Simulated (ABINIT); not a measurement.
# Aluminum (Fm-3m): electron-phonon coupling, part 2 of 5

Wanted: the coupling constant λ of Aluminum (Fm-3m) at ambient pressure.

ABINIT 10.8.3; DFT LDA, scalar-relativistic, plane waves, PseudoDojo norm-conserving pseudopotentials.

So far. Step 3 (Relaxation): The volume changes by -5.0 % in this run and stands -5.0 % from the first cell. Step 4 (Ground state): The cell stands at -0.20 GPa: the relaxation ran with a smoothed and higher cutoff, and the difference is a stress of the finite basis. The relaxed cell has a = 3.981 Å (conventional setting).

### Step 5. Linear response at Γ

At q = 0 one unit cell holds all displacements. The response is solved for single atoms along the cell's directions, and symmetry skips those that follow from others. The crystal is treated as a metal, which screens a static field, so no field response is asked.

Contents of dfpt_gamma.abi:

```

# common to the responses
getwfk_filepath "gso_WFK"
kptopt 2
nqpt 1
qpt 0.0 0.0 0.0
asr 0
chneut 0

# displacements
rfphon 1
rfatpol 1 1
rfdir 1 1 1
tolvrs 1.0d-10
prtwf 0
prtpot 1

# basis, mesh and filling
ecut 16.0
ngkpt 12 12 12
nshiftk 1
shiftk 0.0 0.0 0.0
istwfk *1
occopt 7
tsmear 0.01
nband 6
nstep 100
diemac 1000000.0
prtebands 0
prtgsr 0

# cell and atoms
acell 5.319906565 5.319906565 5.319906565
rprim 
    0.0 0.7071067812 0.7071067812
    0.7071067812 0.0 0.7071067812
    0.7071067812 0.7071067812 0.0
ntypat 1
znucl 13
natom 1
typat 1
xred 
    0.0 0.0 0.0
pp_dirpath "./pseudo"
pseudos "Al.upf"
```

Launch:

```bash
$ OMP_NUM_THREADS=1 mpirun -n 2 abinit dfpt_gamma.abi > dfpt_gamma.log
```

Numbers of over 12 decimals in the logs are rounded to 6 here.

dfpt_gamma.abo, the main output file:

```text
[banners, grids, parts of the stress and lines that vanish by symmetry left out]
- input  file    -> dfpt_gamma.abi
- output file    -> dfpt_gamma.abo
- root for input  files -> dfpt_gammai
- root for output files -> dfpt_gammao

 Symmetries : space group Fm -3 m (#225); Bravais cF (face-center cubic)
================================================================================
 Values of the parameters that define the memory need of the present run (RF).
     intxc =       0      iscf =       7    lmnmax =       6     lnmax =       6
     mgfft =      20  mpssoang =       3    mqgrid =    3001     natom =       1
  nloc_mem =       1    nspden =       1   nspinor =       1    nsppol =       1
      nsym =      48    n1xccc =    2501    ntypat =       1    occopt =       7
   xclevel =       1
-    mband =           6        mffmem =           1         mkmem =         434
-   mkqmem =         434        mk1mem =         434           mpw =         335
      nfft =        8000          nkpt =         868
- my_mband =           6
================================================================================
================================================================================

--------------------------------------------------------------------------------
------------- Echo of variables that govern the present computation ------------
--------------------------------------------------------------------------------
-
- outvars: echo of selected default values
-   iomode0 =  0 , fftalg0 =312 , wfoptalg0 =  0
-
- outvars: echo of global parameters not present in the input file
-  max_nthreads =    1
-
 -outvars: echo values of preprocessed input variables --------
            acell      5.3199065650E+00  5.3199065650E+00  5.3199065650E+00 Bohr
              amu      2.69815390E+01
              asr           0
           chneut           0
             ecut      1.60000000E+01 Hartree
-          fftalg         312
           istwfk        1    0    0    0    0    0    1    0    0    0
                         0    0    0    0    0    0    0    0    0    0
                         0    0    0    0    0    0    0    0    0    0
                         0    0    0    0    0    0    0    0    0    0
                         0    0    0    0    0    0    0    0    0    0
                       outvar_i_n : Printing only first  50 k-points.
              ixc       -1012
              kpt      0.00000000E+00  0.00000000E+00  0.00000000E+00
                       8.33333333E-02  0.00000000E+00  0.00000000E+00
                       1.66666667E-01  0.00000000E+00  0.00000000E+00
                       2.50000000E-01  0.00000000E+00  0.00000000E+00
                       [...]
                       outvar_i_n : Printing only first  50 k-points.
           kptopt           2
         kptrlatt       12    0    0      0   12    0      0    0   12
          kptrlen      6.38388788E+01
P           mkmem         434
P          mkqmem         434
P          mk1mem         434
            natom           1
            nband           6
           nbdbuf           2
            ngfft          20      20      20
             nkpt         868
             nqpt           1
            nstep         100
             nsym          48
           ntypat           1
              occ      2.000000  1.000000  0.000000  0.000000  0.000000  0.000000
                       2.000000  1.000000  0.000000  0.000000  0.000000  0.000000
                       2.000000  1.000000  0.000000  0.000000  0.000000  0.000000
                       2.000000  1.000000  0.000000  0.000000  0.000000  0.000000
                       [...]
                       prtocc : prtvol=0, do not print more k-points.
           occopt           7
        optdriver           1
        prtebands           0
           prtgsr           0
           prtpot           1
            prtwf           0
           rfphon           1
            rprim      0.0000000000E+00  7.0710678120E-01  7.0710678120E-01
                       7.0710678120E-01  0.0000000000E+00  7.0710678120E-01
                       7.0710678120E-01  7.0710678120E-01  0.0000000000E+00
          spgroup         225
           symrel      1  0  0   0  1  0   0  0  1      -1  0  0   0 -1  0   0  0 -1
                       0 -1  1   0 -1  0   1 -1  0       0  1 -1   0  1  0  -1  1  0
                      -1  0  0  -1  0  1  -1  1  0       1  0  0   1  0 -1   1 -1  0
                       0  1 -1   1  0 -1   0  0 -1       0 -1  1  -1  0  1   0  0  1
                       [...]
           tolvrs      1.00000000E-10
            typat      1
              wtk        0.00058    0.00116    0.00116    0.00116    0.00116    0.00116
                         0.00058    0.00116    0.00116    0.00116    0.00116    0.00116
                         0.00116    0.00116    0.00116    0.00116    0.00116    0.00116
                         0.00116    0.00116    0.00116    0.00116    0.00116    0.00116
                       [...]
                       outvars : Printing only first  50 k-points.
            znucl       13.00000

================================================================================

 chkinp: Checking input parameters for consistency.

================================================================================
== DATASET  1 ==================================================================
-   mpi_nproc: 2, omp_nthreads: 1 (-1 if OMP is not activated)

--- !DatasetInfo
iteration_state: {dtset: 1, }
dimensions: {natom: 1, nkpt: 868, mband: 6, nsppol: 1, nspinor: 1, nspden: 1, mpw: 335, }
cutoff_energies: {ecut:  16.0, pawecutdg:  -1.0, }
electrons: {nelect:   3.00000000E+00, charge:   0.00000000E+00, occopt:   7.00000000E+00, tsmear:   1.00000000E-02, }
meta: {optdriver: 1, rfphon: 1, }
...

 mkfilename: getwfk from: gso_WFK

 Real(R)+Recip(G) space primitive vectors, cartesian coordinates (Bohr,Bohr^-1):
 R(1)=  0.0000000  3.7617420  3.7617420  G(1)= -0.1329171  0.1329171  0.1329171
 R(2)=  3.7617420  0.0000000  3.7617420  G(2)=  0.1329171 -0.1329171  0.1329171
 R(3)=  3.7617420  3.7617420  0.0000000  G(3)=  0.1329171  0.1329171 -0.1329171
 Unit cell volume ucvol=  1.0646259E+02 bohr^3
 Angles (23,13,12)=  6.00000000E+01  6.00000000E+01  6.00000000E+01 degrees
 setup1 : take into account q-point for computing boxcut.

 getcut: wavevector=  0.0000  0.0000  0.0000  ngfft=  20  20  20
         ecut(hartree)=     16.000   => boxcut(ratio)=   2.08786

--- Pseudopotential description ------------------------------------------------
- pspini: atom type   1  psp file is ./pseudo/Al.upf

   1.72317429E+00                                ecore*ucvol(ha*bohr**3)
--------------------------------------------------------------------------------

 ==>  initialize data related to q vector <==

 The list of irreducible perturbations for this q vector is:
    1)    idir= 1    ipert=   1

================================================================================

 The perturbation idir=   2  ipert=   1 is
 symmetric of a previously calculated perturbation.
 So, its SCF calculation is not needed.

 The perturbation idir=   3  ipert=   1 is
 symmetric of a previously calculated perturbation.
 So, its SCF calculation is not needed.

--------------------------------------------------------------------------------
 Perturbation wavevector (in red.coord.)   0.000000  0.000000  0.000000
 Perturbation : displacement of atom   1   along direction   1
 Found     4 symmetries that leave the perturbation invariant.
 symkpt : the number of k-points, thanks to the symmetries,
 is reduced to   280 .

--------------------------------------------------------------------------------

--------------------------------------------------------------------------------

 dfpt_looppert : total number of electrons, from k and k+q
  fully or partially occupied states are    3.000000E+00 and    3.000000E+00.
 Initialisation of the first-order wave-functions :
  ireadwf=   0

--- !BeginCycle
iteration_state: {dtset: 1, }
solver: {iscf: 7, nstep: 100, nline: 4, wfoptalg: 0, }
tolerances: {tolvrs: 1.00E-10, }
...

     iter   2DEtotal(Ha)        deltaE(Ha) residm    vres2
-ETOT  1  9.26565794282563E-03 -1.245E+01 1.000E+00 1.064E+01
 ETOT  2  1.03192390642270E-04 -9.162E-03 8.710E-03 1.191E-01
 ETOT  3  5.16800393590700E-07 -1.027E-04 7.853E-04 3.337E-04
 ETOT  4  2.93634339065818E-07 -2.232E-07 2.475E-05 7.795E-07
 ETOT  5  2.93356623437546E-07 -2.777E-10 9.233E-07 2.972E-09
 ETOT  6  2.93355383540472E-07 -1.240E-12 8.530E-08 1.186E-11

 At SCF step    6       vres2   =  1.19E-11 < tolvrs=  1.00E-10 =>converged.
================================================================================

 ----iterations are completed or convergence reached----

 Mean square residual over all n,k,spin=   95.240E-12; max=  85.301E-09

 Thirteen components of 2nd-order total energy (hartree) are
 1,2,3: 0th-order hamiltonian combined with 1st-order wavefunctions
     kin0=   1.10329148E+01 eigvalue=  -5.67062132E-01  local=  -6.60886291E+00
 4,5,6: 1st-order hamiltonian combined with 1st and 0th-order wfs
 loc psp =   1.60276426E+01  Hartree=   2.71166088E-01     xc=  -2.66402851E-01
 note that "loc psp" includes a xc core correction that could be resolved
 7,8,9: eventually, occupation + non-local contributions
    edocc=   6.11617291E-01     enl0=   7.98790107E+00   enl1=  -4.09501855E+01
 1-9 gives the relaxation energy (to be shifted if some occ is /=2.0)
   erelax=  -1.24612715E+01
 10,11,12 Non-relaxation  contributions : frozen-wavefunctions and Ewald
 fr.local=  -7.40960634E+00 fr.nonlo=   2.04750797E+01  Ewald=   0.00000000E+00
 13,14 Frozen wf xc core corrections (1) and (2)
 frxc 1  =  -2.70906431E+00  frxc 2 =   2.10486279E+00
 Resulting in :
 2DEtotal=    0.2933553835E-06 Ha. Also 2DEtotal=    0.798260664886E-05 eV
    (2DErelax=   -1.2461271521E+01 Ha. 2DEnonrelax=    1.2461271814E+01 Ha)
    (  non-var. 2DEtotal :    3.5019095801E-07 Ha)

================================================================================

 ---- first-order wavefunction calculations are completed ----

 ==> Compute Derivative Database <==

  2nd-order matrix (non-cartesian coordinates, masses not included,
   asr not included )
     j1       j2             matrix element
  dir pert dir pert     real part     imaginary part

   1    1   1    1         0.0000003495         0.0000000000
   1    1   2    1         0.0000001747         0.0000000000
   1    1   3    1         0.0000001747         0.0000000000
   1    1   2    3         0.0000000000         0.0000000000
   1    1   3    3         0.0000000000         0.0000000000

   2    1   1    1         0.0000001747         0.0000000000
   2    1   2    1         0.0000003495         0.0000000000
   2    1   3    1         0.0000001747         0.0000000000
   2    1   1    3         0.0000000000         0.0000000000
   2    1   3    3         0.0000000000         0.0000000000

   3    1   1    1         0.0000001747         0.0000000000
   3    1   2    1         0.0000001747         0.0000000000
   3    1   3    1         0.0000003495         0.0000000000
   3    1   1    3         0.0000000000         0.0000000000
   3    1   2    3         0.0000000000         0.0000000000

   1    3   2    1         0.0000000000         0.0000000000
   1    3   3    1         0.0000000000         0.0000000000

   2    3   1    1         0.0000000000         0.0000000000
   2    3   3    1         0.0000000000         0.0000000000

   3    3   1    1         0.0000000000         0.0000000000
   3    3   2    1         0.0000000000         0.0000000000

  Dynamical matrix, in cartesian coordinates,
   if specified in the inputs, asr has been imposed
     j1       j2             matrix element
  dir pert dir pert     real part    imaginary part

   1    1   1    1         0.0000000123         0.0000000000
   1    1   2    1        -0.0000000000         0.0000000000
   1    1   3    1        -0.0000000000         0.0000000000

   2    1   1    1        -0.0000000000         0.0000000000
   2    1   2    1         0.0000000123         0.0000000000
   2    1   3    1         0.0000000000         0.0000000000

   3    1   1    1        -0.0000000000         0.0000000000
   3    1   2    1         0.0000000000         0.0000000000
   3    1   3    1         0.0000000123         0.0000000000

  Phonon wavevector (reduced coordinates) :  0.00000  0.00000  0.00000
 Phonon energies in Hartree :
   5.010629E-07  5.010638E-07  5.010665E-07
 Phonon frequencies in cm-1    :
-  1.099706E-01  1.099708E-01  1.099714E-01

== END DATASET(S) ==============================================================
================================================================================

 -outvars: echo values of variables after computation
            acell      5.3199065650E+00  5.3199065650E+00  5.3199065650E+00 Bohr
           etotal      2.9335538354E-07
            fcart      0.0000000000E+00  0.0000000000E+00  0.0000000000E+00
           strten      0.0000000000E+00  0.0000000000E+00  0.0000000000E+00
================================================================================
```

The job ended after 8.5 s (2 MPI ranks of Intel Xeon Platinum 8259CL at 2.50GHz (Skylake/Cascade Lake), shared host; 17 s of CPU time).

With one atom there are acoustic modes alone, which should vanish; they come out at 0.11 cm⁻¹ in size, the error that the sum rule removes later.

### Step 6. Linear response on the mesh

Linear response treats each wavevector of the 4×4×4 mesh in the unit cell; the first-order potentials are kept for the electron-phonon matrix elements.

Contents of dfpt_q.abi:

```
ndtset 7

# wavevectors
qpt1 0.25 0.0 0.0
qpt2 0.5 0.0 0.0
qpt3 0.25 0.25 0.0
qpt4 0.5 0.25 0.0
qpt5 -0.25 0.25 0.0
qpt6 0.5 0.5 0.0
qpt7 -0.25 0.5 0.25

# displacements
getwfk_filepath "gso_WFK"
getwfq_filepath "gso_WFK"
kptopt 3
nqpt 1
rfphon 1
rfatpol 1 1
rfdir 1 1 1
tolvrs 1.0d-10
prtwf 0
prtpot 1

# basis, mesh and filling
ecut 16.0
ngkpt 12 12 12
nshiftk 1
shiftk 0.0 0.0 0.0
istwfk *1
occopt 7
tsmear 0.01
nband 6
nstep 100
diemac 1000000.0
prtebands 0
prtgsr 0

# cell and atoms
acell 5.319906565 5.319906565 5.319906565
rprim 
    0.0 0.7071067812 0.7071067812
    0.7071067812 0.0 0.7071067812
    0.7071067812 0.7071067812 0.0
ntypat 1
znucl 13
natom 1
typat 1
xred 
    0.0 0.0 0.0
pp_dirpath "./pseudo"
pseudos "Al.upf"
```

Launch:

```bash
$ OMP_NUM_THREADS=1 mpirun -n 2 abinit dfpt_q.abi > dfpt_q.log
```

dfpt_q.abo, the main output file:

```text
[banners, grids, parts of the stress and lines that vanish by symmetry left out]
- input  file    -> dfpt_q.abi
- output file    -> dfpt_q.abo
- root for input  files -> dfpt_qi
[...]
DATASET    1 : space group Fm -3 m (#225); Bravais cF (face-center cubic)
[...]
nfft =        8000          nkpt =        1728
[...]
DATASET    2 : space group Fm -3 m (#225); Bravais cF (face-center cubic)
[...]
nfft =        8000          nkpt =        1728
[...]
DATASET    3 : space group Fm -3 m (#225); Bravais cF (face-center cubic)
[...]
nfft =        8000          nkpt =        1728
[...]
DATASET    4 : space group Fm -3 m (#225); Bravais cF (face-center cubic)
[...]
nfft =        8000          nkpt =        1728
[...]
DATASET    5 : space group Fm -3 m (#225); Bravais cF (face-center cubic)
[...]
nfft =        8000          nkpt =        1728
[...]
DATASET    6 : space group Fm -3 m (#225); Bravais cF (face-center cubic)
[...]
nfft =        8000          nkpt =        1728
[...]
DATASET    7 : space group Fm -3 m (#225); Bravais cF (face-center cubic)
[...]
nfft =        8000          nkpt =        1728
[...]
== DATASET  1 ==================================================================
[...]
cutoff_energies: {ecut:  16.0, pawecutdg:  -1.0, }
[...]
Perturbation : displacement of atom   1   along direction   1
[...]
-ETOT  1   5.874624     -2.594E+01 1.286E+00 3.622E+04
 ETOT  2   1.653403     -4.221E+00 1.290E-01 3.752E+03
 ETOT  3   1.167917     -4.855E-01 3.291E-03 5.652E-02
 ETOT  4   1.167892     -2.493E-05 2.403E-04 9.921E-04
 ETOT  5   1.167892     -2.966E-07 1.389E-06 1.244E-05
[...]
At SCF step    8       vres2   =  1.13E-12 < tolvrs=  1.00E-10 =>converged.
[...]
Perturbation : displacement of atom   1   along direction   2
[...]
-ETOT  1  0.385450     -1.277E+01 2.617E+00 6.046E+00
[...]
At SCF step    6       vres2   =  5.00E-11 < tolvrs=  1.00E-10 =>converged.
[...]
Phonon wavevector (reduced coordinates) :  0.25000  0.00000  0.00000
 Phonon energies in Hartree :
[...]
Phonon frequencies in cm-1    :
-  1.146184E+02  1.146184E+02  2.324925E+02
[...]
== DATASET  2 ==================================================================
[...]
cutoff_energies: {ecut:  16.0, pawecutdg:  -1.0, }
[...]
- 13.00000   3.00000  180309                  znucl, zion, pspdat
[...]
Perturbation : displacement of atom   1   along direction   1
[...]
-ETOT  1   2.107982     -1.943E+01 6.759E-01 4.990E+02
[...]
At SCF step    7       vres2   =  1.91E-12 < tolvrs=  1.00E-10 =>converged.
[...]
Perturbation : displacement of atom   1   along direction   2
[...]
-ETOT  1   2.605639     -2.176E+01 6.266E-01 6.836E+02
[...]
ETOT  6   2.182739     -1.464E-11 4.921E-11 1.091E-10
 ETOT  7   2.182739     -6.395E-14 5.274E-13 3.982E-13
 At SCF step    7       vres2   =  3.98E-13 < tolvrs=  1.00E-10 =>converged.
[...]
Phonon wavevector (reduced coordinates) : -0.25000  0.50000  0.25000
 Phonon energies in Hartree :
[...]
Phonon frequencies in cm-1    :
-  2.215655E+02  2.748322E+02  2.748322E+02
[...]
fcart7     0.0000000000E+00  0.0000000000E+00  0.0000000000E+00
       
================================================================================
```

Run time: 8.2 min. Hardware: 2 MPI ranks; 16 min of CPU time.

Numbers from this step:

```
lowest mode on the q mesh (acoustic ones at the zone centre apart) : 114.6 cm⁻¹
```

Frequencies (cm⁻¹) before the sum rule at the irreducible wavevectors but Γ, which is solved apart; negative means imaginary. Frequencies by wavevector:

```tsv
q (fractions)	star	mode 1	mode 2	mode 3
0.25 0 0	8	114.6	114.6	232.5
0.5 0 0	4	144.9	144.9	319.4
0.25 0.25 0	6	141.5	141.5	230.7
0.5 0.25 0	24	177.9	227.9	302.1
-0.25 0.25 0	12	159.4	214.4	284
0.5 0.5 0	3	201.3	201.3	338.5
-0.25 0.5 0.25	6	221.6	274.8	274.8
```

(Part 2 of 5 ends here.)

[Host names and launcher messages were left out of these logs when they were recorded.]

[Logs are printed without paths, hosts, clocks, repeated set-up lines and the standing remarks that a program may print on its own settings, such as how far it seeks lower states.]

[Hosts, paths, dates, database ids (printed as entryN), source tags and the programs' standing remarks are cut or masked in the printed files.]
